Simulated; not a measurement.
# Preparing AlN (P6_3mc) as a host crystal

Before any defect goes in: AlN (P6_3mc) at rest, and how it screens a charge.

Calculated with an electronic-structure code; plane-wave PAW DFT, PBEsol; relaxation of the host's cell and atoms, in the first sound run; inputs show where later runs differ.

## 1. The structure

Symmetry: P6_3mc, No. 186, hexagonal system. Conventional cell: a = 3.114 Å, b = 3.114 Å, c = 4.984 Å, α = 90.00°, β = 90.00°, γ = 120.00°. Nearest to Al lie 4 N at 1.89 to 1.90 Å. Nearest to N lie 4 Al at 1.89 to 1.90 Å. Farther neighbours and most contacts between anions are not listed.

## 2. Host cell relaxation

Cell and atoms are relaxed together, until forces and stress fall under their thresholds.

Input file cell/input.yaml:

```yaml
crystal:
  lattice:
    - [3.113816, 0.0, 0.0]
    - [-1.556908, 2.6966437, 0.0]
    - [0.0, 0.0, 4.9835286]
  atoms:
    - { symbol: Al, position: [0.66666667, 0.33333333, 0.4969995] }
    - { symbol: Al, position: [0.33333333, 0.66666667, 0.9969995] }
    - { symbol: "N", position: [0.33333333, 0.66666667, 0.3790005] }
    - { symbol: "N", position: [0.66666667, 0.33333333, 0.8790005] }
basis:
  ecutwfc: 420
  xc_grid: 2
hamiltonian:
  xc: pbesol
kpoints:
  mp_grid: { grid: [10, 10, 6] }
scf:
  occupations: { method: fixed }
  max_iter: 100
relax:
  f_tol: 0.005
  max_steps: 60
  cell: {}
output:
  forces: true
  stress: true
checkpoint:
  write: "../cell.run"
  compress: false
  write_wavefunctions: false
  write_every: 100000
```

Launch:

```sh
dft run input.yaml --threads 4 --pin off --max-ram 7536MiB --backend cpu --events-out ev --progress --plain --runs-dir out
```

Numbers of over 12 decimals in the logs are rounded to 6 here.

The program printed:

```text
[... repeated set-up lines and file paths are left out, and long positions are rounded to six places ...]
Engine: dft, aarch64-unknown-linux-gnu
Pseudopotentials: kind: paw
Pseudopotential: Al, paw, valence charge 3, recommended cutoff 420 eV (normal), Al.paw
Pseudopotential: N, paw, valence charge 5, recommended cutoff 420 eV (normal), N.paw
Functional definition: PBEsol
  exchange = pbesol_x
  correlation = pbesol_c
Crystal: 4 atoms, lattice volume = 41.846 Å³
Basis set: ecut = 420 eV, 809 PW (Γ), exchange–correlation on 48×48×72 points (8 copies of the dense FFT grid, shifted against one another)
Bands: 12, of which v1, the nominal top of the filled ones, is band 8 counted from 1 (7 counted from 0)
Symmetry: 12 space group operations
Space group: P63mc (ITA 186), of the structure as read, at distance tolerance 3.5e-5 Å
k-points: 56 of 600 (time reversal used)
Non-local potential: Al, projectors of the file, l = 0: 2, l = 1: 2, l = 2: 1
Non-local potential: N, projectors of the file, l = 0: 2, l = 1: 2, l = 2: 1
PAW form: soft (Blöchl's): semilocal exchange-correlation on the pseudo side does not see the compensation charge
PAW frozen core: Al, regenerated for the run's functional, and the local potential with it (the file was generated under x = pbe(κ = 0.804, μ = 0.219515), c = pbe(β = 0.066725))
PAW frozen core: N, regenerated for the run's functional, and the local potential with it (the file was generated under x = pbe(κ = 0.804, μ = 0.219515), c = pbe(β = 0.066725))
PAW one-centre angular grid: Al, 110 points (default); XC on 64 Gauss nodes
PAW one-centre angular grid: N, 110 points (default); XC on 64 Gauss nodes
Initial density: superposition of atomic densities (neutral atoms: chi_scale 0, normalization atom), corrected by the library's trained network
Initial wavefunctions: pseudopotential atomic-orbital guess
Functional: x = pbesol(κ = 0.804, μ = 0.123457), c = pbesol(β = 0.046)
SCF iter   1: F=—  HF=-1811.930601 eV  |F-HF|=—  |Δ(HF+E_count)|=         —  Δρ=1.04e-2  dr2=4.80e-2  ethr=1.77e-3  ⟨swp⟩=4.9  Hψ=3722  notcnv=0  defer=101
preconditioner: auto → none  [insulator: Δε(μ)=4.015 eV  Ē_g=12.944 eV  n_scr=2 (ndim 8)  ℏωp=23.0 eV  f_vac=0.000  ε∞_Penn≈4.1]
SCF iter   2: F=—  HF=-1811.918715 eV  |F-HF|=—  |Δ(HF+E_count)|=   1.19e-2  Δρ=4.40e-3  dr2=6.21e-3  ethr=3.00e-4  ⟨swp⟩=2.6  Hψ=1600  notcnv=0  defer=112
SCF iter   3: F=—  HF=-1811.916783 eV  |F-HF|=—  |Δ(HF+E_count)|=   1.93e-3  Δρ=6.25e-4  dr2=8.72e-5  ethr=3.88e-5  ⟨swp⟩=2.1  Hψ=1125  notcnv=0  defer=112
SCF iter   4: F=—  HF=-1811.916663 eV  |F-HF|=—  |Δ(HF+E_count)|=   1.19e-4  Δρ=6.17e-5  dr2=5.84e-7  ethr=5.45e-7  ⟨swp⟩=2.2  Hψ=1107  notcnv=0  defer=54
iter 5 did not close the SCF: its close was put off for the readings that it lacked (scf_convergence_deferred on its scf_iter line)
SCF iter   5: F=-1811.916664 eV  HF=-1811.916663 eV  |F-HF|=5.48e-9  |Δ(HF+E_count)|=   2.20e-7  Δρ=8.54e-6  dr2=1.18e-8  ethr=3.65e-9  ⟨swp⟩=2.0  Hψ=1106  notcnv=0  defer=54
SCF iter   6: F=-1811.916664 eV  HF=-1811.916664 eV  |F-HF|=4.05e-11  |Δ(HF+E_count)|=   6.23e-9  Δρ=7.68e-7  dr2=9.69e-11  ethr=7.39e-11  ⟨swp⟩=1.3  Hψ=2022  notcnv=0
SCF 1 converged in 6 iterations: F = -1811.916664 eV  dr2 = 9.69e-11
  greatest PAW one-centre occupation: 0.785 electrons in one spin orbital (limit 2), on the N atom at site 3 (counted from 0), in its partial waves of l = 0
relax step   1: F+E_penalty+E_count = -1811.91666350 eV  Δ(F+E_penalty+E_count) = +0.000e0 eV  max|allowed force component| = 8.445e-4 eV/Å  Δτ_max = 0.0000 Å  P = -0.001 GPa  Ω = 41.846 Å³  (6 SCF iters, dr2 threshold 1.00e-7 eV, accepted)
Initial density: handed on by an earlier stage of this run
Initial wavefunctions: pseudopotential atomic-orbital guess (no wavefunctions were taken with the density)
iter 1 solved again at ethr=3.88e-9 eV; its pass at ethr=3.10e-3 eV (dr2=6.21e-7 eV) is discarded
SCF iter   1: F=—  HF=-1811.916789 eV  |F-HF|=—  |Δ(HF+E_count)|=         —  Δρ=5.00e-6  dr2=5.18e-9  ethr=3.88e-9  ⟨swp⟩=3.1  Hψ=5778  notcnv=0  defer=112
SCF iter   2: F=—  HF=-1811.916664 eV  |F-HF|=—  |Δ(HF+E_count)|=   1.26e-4  Δρ=3.27e-6  dr2=3.11e-9  ethr=3.24e-11  ⟨swp⟩=3.3  Hψ=1415  notcnv=0  defer=112
SCF iter   3: F=—  HF=-1811.916664 eV  |F-HF|=—  |Δ(HF+E_count)|=  5.15e-10  Δρ=1.80e-6  dr2=7.13e-10  ethr=1.94e-11  ⟨swp⟩=2.0  Hψ=1011  notcnv=0  defer=112
SCF iter   4: F=—  HF=-1811.916664 eV  |F-HF|=—  |Δ(HF+E_count)|=  3.64e-12  Δρ=1.31e-6  dr2=3.60e-10  ethr=4.46e-12  ⟨swp⟩=1.0  Hψ=672  notcnv=0  defer=112
SCF iter   5: F=-1811.916664 eV  HF=-1811.916664 eV  |F-HF|=0.00e0  |Δ(HF+E_count)|=  2.77e-11  Δρ=6.92e-8  dr2=5.98e-13  ethr=1.00e-12  ⟨swp⟩=2.1  Hψ=2482  notcnv=0
SCF 2 converged in 5 iterations: F = -1811.916664 eV  dr2 = 5.98e-13
relax step   2: F+E_penalty+E_count = -1811.91666350 eV  Δ(F+E_penalty+E_count) = -1.751e-11 eV  max|allowed force component| = 8.400e-4 eV/Å  Δτ_max = 0.0000 Å  P = -0.001 GPa  Ω = 41.846 Å³  stress off target by 5.95e-3 GPa  SCF on the basis re-selected at this cell (its energy is not comparable with the rows above)  (5 SCF iters)
basis re-selected at this cell: Δ(F+E_penalty+E_count) = -1.751e-11 eV, ΔP = +0.000 GPa vs the last step (what re-selecting the basis moved, of the pressure what is left beyond the Pulay correction that the steps carried, after the strain that the cell walked [...]
SCF converged after 5 iterations
Free energy (F): -1811.916664 eV
Harris-Foulkes:  -1811.916664 eV  (|F-HF|=0.00e0)
Internal energy: -1811.916664 eV  (E = F + TS)
E sigma→0 (E₀):  -1811.916664 eV
Fermi energy:    7.041046 eV
--- Per-component energies (eV) ---
  E_band       = 28.520487
  E_kinetic    = 317.497472
  E_local      = -446.175311  (includes V_loc(G=0)·N_el)
  E_nonlocal   = 111.267593
  E_hartree    = 153.723200
  E_xc         = -201.378773
  E_vxc        = -214.926638  (∫ρ·V_xc dr)
  E_paw        = -1155.478967  (= ΣΔE_a)
  E_vpaw       = -46.589213  (= ΣTr[D̂ρ^β])
  E_aug_tail   = 0.000188  (compensation charges beyond the density's cutoff)
  E_ewald      = -591.466540
  E_core_change = 0.094476  (= ΣΔE_core)
  E_smearing   = -0.000000  (= −TS)
  E_closure    = -0.000000  (closes the sum)
  Σ components = -1811.916664   (vs F -1811.916664, Δ=0.00e0)
--- Forces (eV/Å), atoms counted from 1 ---
  atom   1  Al     0.00000000    -0.00000000     0.00084269
  atom   2  Al     0.00000000     0.00000000     0.00084269
  atom   3  N     -0.00000000    -0.00000000    -0.00083727
  atom   4  N      0.00000000     0.00000000    -0.00083727
  max |Σ_I F_I| component: 1.09e-5 eV/Å
--- Stress (GPa, compression-positive) ---
        0.001200       0.000000      -0.000000
        0.000000       0.001200       0.000000
       -0.000000       0.000000      -0.005952
  P = ⅓ Tr σ = -0.0012 GPa (-0.012 kbar)
--- Relaxed structure (1 steps of the walk, 1 accepted, 1 SCFs on fresh bases) ---
  F+E_penalty+E_count = -1811.91666350 eV   max|allowed force component| = 8.400e-4 eV/Å   (the final SCF, on the basis selected at the relaxed cell)
  cell:  # Å, volume = 41.8460 Å³
    - [3.113816, 0.0, 0.0]
    - [-1.556908, 2.696644, 0.0]
    - [0.0, 0.0, 4.9835286]
  atoms:
    - { symbol: Al, position: [0.666667, 0.333333, 0.4969995] }
    - { symbol: Al, position: [0.333333, 0.666667, 0.996999] }
    - { symbol: N, position: [0.333333, 0.666667, 0.3790005] }
    - { symbol: N, position: [0.666667, 0.333333, 0.879000] }
```

The job ended after 1.5 s (4 threads of Arm Neoverse V1, shared host; peak memory 0.33 GiB).

Little changed from the start: no atom moved by 0.005 Å and no cell edge by 0.1 %.

This step gave:

```
pressure : -0.001184 GPa
```

## 3. Dielectric tensors of the host

The response to a uniform electric field gives the electronic dielectric tensor.

This step: plane-wave PAW DFPT, PBEsol; dielectric tensors, Born charges and zone-centre modes of the host.

Input file eps/input.yaml:

```yaml
crystal:
  lattice:
    - [3.1138159661, 0.0, 0.0]
    - [-1.5569079831, 2.6966437294, 0.0]
    - [0.0, 0.0, 4.9835286]
  atoms:
    - { symbol: Al, position: [0.6666666667, 0.3333333333, 0.4969995] }
    - { symbol: Al, position: [0.3333333333, 0.6666666667, 0.9969995] }
    - { symbol: "N", position: [0.3333333333, 0.6666666667, 0.3790005] }
    - { symbol: "N", position: [0.6666666667, 0.3333333333, 0.8790005] }
basis:
  ecutwfc: 420
hamiltonian:
  xc: pbesol
kpoints:
  mp_grid: { grid: [9, 9, 5] }
scf:
  occupations: { method: fixed }
  max_iter: 100
phonons:
  method: dfpt
  dielectric: true
  rigid_motions: translations
```

The program printed:

```text
[...]
Crystal: 4 atoms, lattice volume = 41.846 Å³
Basis set: ecut = 420 eV, 809 PW (Γ), exchange–correlation on 48×48×72 points (8 copies of the dense FFT grid, shifted against one another)
Bands: 12, of which v1, the nominal top of the filled ones, is band 8 counted from 1 (7 counted from 0)
Symmetry: 12 space group operations
k-points: 115 of 405 (irreducible under 2 space group operations, time reversal used)
[...]
SCF iter   1: F=—  HF=-1811.930483 eV  |F-HF|=—  |Δ(HF+E_count)|=         —  Δρ=1.04e-2  dr2=4.79e-2  ethr=1.77e-3  ⟨swp⟩=4.9  Hψ=7642  notcnv=0  defer=211
[...]
SCF iter   6: F=-1811.916704 eV  HF=-1811.916704 eV  |F-HF|=5.05e-11  |Δ(HF+E_count)|=   5.96e-9  Δρ=6.88e-7  dr2=7.21e-11  ethr=1.00e-12  ⟨swp⟩=5.9  Hψ=9500  notcnv=0
SCF 1 converged in 6 iterations: F = -1811.916704 eV  dr2 = 7.21e-11
[...]
NSCF: frozen V_eff on 6 k-points
DFPT response loops at Γ: preconditioner auto → none (the input reference at scf.mixing.eps_inf says where Resta's filter doesn't serve); β = 0.50; Broyden in place of MSR1
── the response to a field inside a basis, on 10×10×6 k-points: an SCF that follows is theirs, and a resumed run solves both again ──
Bands: 9, of which v1, the nominal top of the filled ones, is band 8 counted from 1 (7 counted from 0)
k-points: 90 of 600 (irreducible under 4 space group operations, time reversal used)
[...]
Eigensolver: Dense (90 Hₖ)
SCF iter   1: F=—  HF=-1811.918916 eV  |F-HF|=—  |Δ(HF+E_count)|=         —  Δρ=3.70e-4  dr2=8.77e-6  ethr=1.00e-1
[...]
SCF iter   4: F=-1811.918924 eV  HF=-1811.918924 eV  |F-HF|=2.30e-9  |Δ(HF+E_count)|=   8.87e-8  Δρ=5.20e-6  dr2=3.32e-9  ethr=4.16e-9
SCF 1 converged in 4 iterations: F = -1811.918924 eV  dr2 = 3.32e-9
[...]
SCF converged after 6 iterations
Free energy (F): -1811.916704 eV
[...]
Internal energy: -1811.916704 eV  (E = F + TS)
E sigma→0 (E₀):  -1811.916704 eV
Fermi energy:    7.041067 eV
[...]
--- Band table (eV; the first three rows and the last of 115) ---
  k-point 0: bands = [... 4 lower, 6.1623, 6.8166, 6.8166, 7.0411, 11.1352, 13.5803, 17.5263, 18.0545]
  k-point 1: bands = [... 4 lower, 6.2215, 6.2215, 6.7506, 6.7506, 11.8147, 13.6705, 17.2872, 18.0189]
  [... further k-points left out ...]
--- Phonons (Γ-DFPT): 4 representative perturbations + reference, on 115 of 405 k-points (Σ response iterations 12) ---
  k mesh reduced under 2 symmetry operations, with k and −k counted as one. Each operation leaves every solved perturbation unchanged. A smaller set is not considered because the run solves the response to a homogeneous field
  ASR residual: 3.219e-4 → 0.000e0 eV/Å²; symmetrization residual: 2.121e-4 eV/Å²
  ASR residual per site (eV/Å²): 3.22e-4 3.22e-4 2.71e-4 2.71e-4
  Γ frequencies (cm⁻¹): 0.00 0.00 0.00 234.99 234.99 541.69 605.24 650.85 650.85 662.30 662.30 712.16
  ε∞ (high-frequency dielectric tensor):
        4.495261    -0.000000     0.000000
       -0.000000     4.495261     0.000000
        0.000000     0.000000     4.727958
  ε⁰ (static dielectric tensor: ions relaxed, cell fixed):
        8.209510    -0.000000    -0.000000
       -0.000000     8.209510    -0.000000
       -0.000000    -0.000000     9.765831
  ε⁰ − ε∞ (ionic part):
        3.714249    -0.000000    -0.000000
       -0.000000     3.714249    -0.000000
       -0.000000    -0.000000     5.037873
  softest optical mode at Γ: 234.99 cm⁻¹; the repairs (sum rule, projections) moved no ω² at Γ by more than (7.39 cm⁻¹)²
  Born effective charges Z* (e; rows j = field, columns β = displacement):
    site 0:
         2.52735   -0.00000    0.00000
        -0.00000    2.52735   -0.00000
         0.00000    0.00000    2.68985
    site 1:
         2.52735   -0.00000    0.00000
        -0.00000    2.52735    0.00000
         0.00000    0.00000    2.68985
    site 2:
        -2.52735    0.00000   -0.00000
         0.00000   -2.52735   -0.00000
        -0.00000   -0.00000   -2.68985
    site 3:
        -2.52735    0.00000   -0.00000
         0.00000   -2.52735    0.00000
         0.00000   -0.00000   -2.68985
  Z* charge neutrality: 9.116e-4 e pre-enforcement
  solved inside a basis spanned on kpoints, on 10×10×6 k-points, its susceptibility summed on 16×16×10: ε∞ is read to err by 1.5e-2, Z* by 1.0e-2 e (field_mesh: kpoints solves on kpoints); Z* is corrected for what the basis lacks
  optical modes at Γ without the LO–TO term, one row a degenerate level:
      ω (cm⁻¹)  modes    IR ((D/Å)²/amu)
        234.99      2             0.0000
        541.69      1             0.0000
        605.24      1            36.2077
        650.85      2             0.0000
        662.30      2            63.9300
        712.16      1             0.0000
  optical modes at Γ + LO–TO along q̂ = [1.0000, 0.0000, 0.0000]:
      ω (cm⁻¹)  modes    IR ((D/Å)²/amu)
        234.99      2             0.0000
        541.69      1             0.0000
        605.24      1            36.2077
        650.85      2             0.0000
        662.30      1            31.9650
        712.16      1             0.0000
        895.03      1            31.9650
  optical modes at Γ + LO–TO along q̂ = [0.0000, 1.0000, 0.0000]:
      ω (cm⁻¹)  modes    IR ((D/Å)²/amu)
        234.99      2             0.0000
        541.69      1             0.0000
        605.24      1            36.2077
        650.85      2             0.0000
        662.30      1            31.9650
        712.16      1             0.0000
        895.03      1            31.9650
  optical modes at Γ + LO–TO along q̂ = [0.0000, 0.0000, 1.0000]:
      ω (cm⁻¹)  modes    IR ((D/Å)²/amu)
        234.99      2             0.0000
        541.69      1             0.0000
        650.85      2             0.0000
        662.30      2            63.9300
        712.16      1             0.0000
        869.86      1            36.2077
```

Elapsed: 24 s, on 4 threads; peak memory 0.55 GiB.

Electronic dielectric tensor:

```
4.50 0.00 0.00
0.00 4.50 0.00
0.00 0.00 4.73
```

Static dielectric tensor:

```
8.21 0.00 0.00
0.00 8.21 0.00
0.00 0.00 9.77
```

The principal values of the electronic dielectric tensor are 4.50, 4.50 and 4.73. The principal values of the static dielectric tensor are 8.21, 8.21 and 9.77.

(Part 1 of 3 ends here.)

[Logs are printed without paths, hosts, clocks, repeated set-up lines and the standing remarks that a program may print on its own settings, such as how far it seeks lower states.]

[Hosts, paths, dates, database ids (printed as entryN), source tags and the programs' standing remarks are cut or masked in the printed files.]

[Runs of the host that timed out are not shown.]

[For some hosts the program warned that the k-mesh of the response run may be too coarse for force constants and the static dielectric constant; such warnings are not always shown.]
